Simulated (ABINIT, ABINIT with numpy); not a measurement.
## MgO (Periclase): electron–phonon self-energy of the band edges in ABINIT

How far do phonons shift the band edges of MgO (Periclase), and how fast does the sum over wavevectors converge?

Calculated with ABINIT 10.8.3; DFT LDA, scalar-relativistic, plane waves, PseudoDojo norm-conserving pseudopotentials.

The database entry behind the starting cell differs from later determinations by our own check (about 0.1 % long), so it need not match the best structure at ambient conditions.

## 1. The starting structure

Symmetry: Fm-3m, No. 225, cubic system. The conventional cell has a = 4.217 Å, b = 4.217 Å, c = 4.217 Å, α = 90.00°, β = 90.00°, γ = 90.00°. Nearest to Mg lie 6 O at 2.11 Å. O has 6 Mg at 2.11 Å nearest. Farther neighbours and most contacts between anions are not listed.

## 2. Ground state

The ground state, with its potential written out for the Sternheimer part of the self-energy.

File gs.abi:

```
# ground state
tolvrs 1.0d-16
prtden 1
prtwf 1

# basis, mesh and filling
ecut 42.0
ngkpt 8 8 8
nshiftk 1
shiftk 0.0 0.0 0.0
istwfk *1
occopt 1
nband 8
nstep 100
diemac 9.0
prtebands 0
prtgsr 0

# cell and atoms
acell 3*1.0 Angstrom
rprim 
    -2.1085 0.0 2.1085
    0.0 2.1085 2.1085
    -2.1085 2.1085 0.0
ntypat 2
znucl 12 8
natom 2
typat 1 2
xred 
    0.0 0.0 0.0
    0.5 0.5 0.5
pp_dirpath "./pseudo"
pseudos "Mg.upf, O.upf"

prtpot 1
```

Started as:

```
$ OMP_NUM_THREADS=1 mpirun -n 4 abinit gs.abi > gs.log
```

The runs that follow: phonons and first-order potentials; bands for the sum, k-mesh 4×4×4; the electron–phonon self-energy, k-mesh 4×4×4, fine mesh 4×4×4; self-energy, k-mesh 8×8×8, fine mesh 8×8×8; self-energy, k-mesh 16×16×16, fine mesh 16×16×16; bands for the sum, k-mesh 24×24×24; the electron–phonon self-energy, k-mesh 24×24×24, fine mesh 24×24×24; self-energy on 24×24×24, no Fröhlich term, k-mesh 24×24×24, fine mesh 24×24×24; convergence with the mesh.

**Question.** What will these runs give for the zero-point shift of the gap, 24×24×24 wavevectors?

Zero-point motion shifts the gap of MgO (Periclase) by -524 meV on the densest mesh, 11 % of the Kohn–Sham gap, and heating to 300 K adds -65 meV. The cell is of space group Fm-3m, at a pressure of -7 GPa at this level. On the densest mesh the valence top moves by +310 meV and the conduction bottom by -214 meV at 0 K.

```
Kohn–Sham gap                                     : 4.66 eV
zero-point shift of the gap, 4×4×4 wavevectors    : -926 meV on the mass shell, -839 meV linearised
zero-point shift of the gap, 8×8×8 wavevectors    : -637 meV on the mass shell, -509 meV linearised
zero-point shift of the gap, 16×16×16 wavevectors : -540 meV on the mass shell, -360 meV linearised
zero-point shift of the gap, 24×24×24 wavevectors : -524 meV on the mass shell, -314 meV linearised
shift at 300 K, densest mesh                      : -589 meV
```

The last refinement of the mesh changed the shift by +16 meV, which is small against the shift. A quasiparticle weight far from one shows that the linearised equation is unreliable here; the on-shell value is the steadier one. The Fröhlich pole makes the plain sum converge as a + b/N at large N. The last two meshes, N = 16 and 24, extrapolate to a = -493 meV, against -524 meV with the analytic term on the densest mesh; coarser meshes do not yet follow the law. Without the analytic Fröhlich term at the zone centre the densest mesh gives -401 meV against -524 meV with it. The difference is the size of the analytic term on this mesh. Thermal expansion and anharmonic terms are left out, and cutoffs and meshes are modest. On the mass shell means the self-energy taken at the Kohn–Sham level; linearised means that value times the weight Z.

Wall times in the study that this comes from, which may hold more runs than are used here (ABINIT, LDA, MgO, 2 atoms, cutoff 42 Ha), all on 4 MPI ranks of Arm Neoverse V2, shared host:

| run | k-mesh | q-mesh | dense mesh | runs | wall time |
| --- | --- | --- | --- | --- | --- |
| single point | 8×8×8 | – | – | 1 | 4.8 s |
| phonons and first-order potentials by linear response | 8×8×8 | 4×4×4 | – | 1 | 19 min |
| bands on a mesh | – | – | – | 2 | 2.6 to 59 s each |
| electron-phonon self-energy | 4×4×4 | 4×4×4 | 4×4×4 | 1 | 2.1 s |
| electron-phonon self-energy | 8×8×8 | 4×4×4 | 8×8×8 | 1 | 3.4 s |
| electron-phonon self-energy | 16×16×16 | 4×4×4 | 16×16×16 | 1 | 8.5 s |
| electron-phonon self-energy | 24×24×24 | 4×4×4 | 24×24×24 | 2 | 20 to 21 s each |

Each time is that of one step. Some steps read the files of earlier runs, which need not all be listed here.

[Launcher and loader lines and one remark on files are left out of these logs.]

[Logs are printed without paths, hosts, clocks, repeated set-up lines and the standing remarks that a program may print on its own settings, such as how far it seeks lower states.]

[Hosts, paths, dates, database ids (printed as entryN), source tags and the programs' standing remarks are cut or masked in the printed files.]
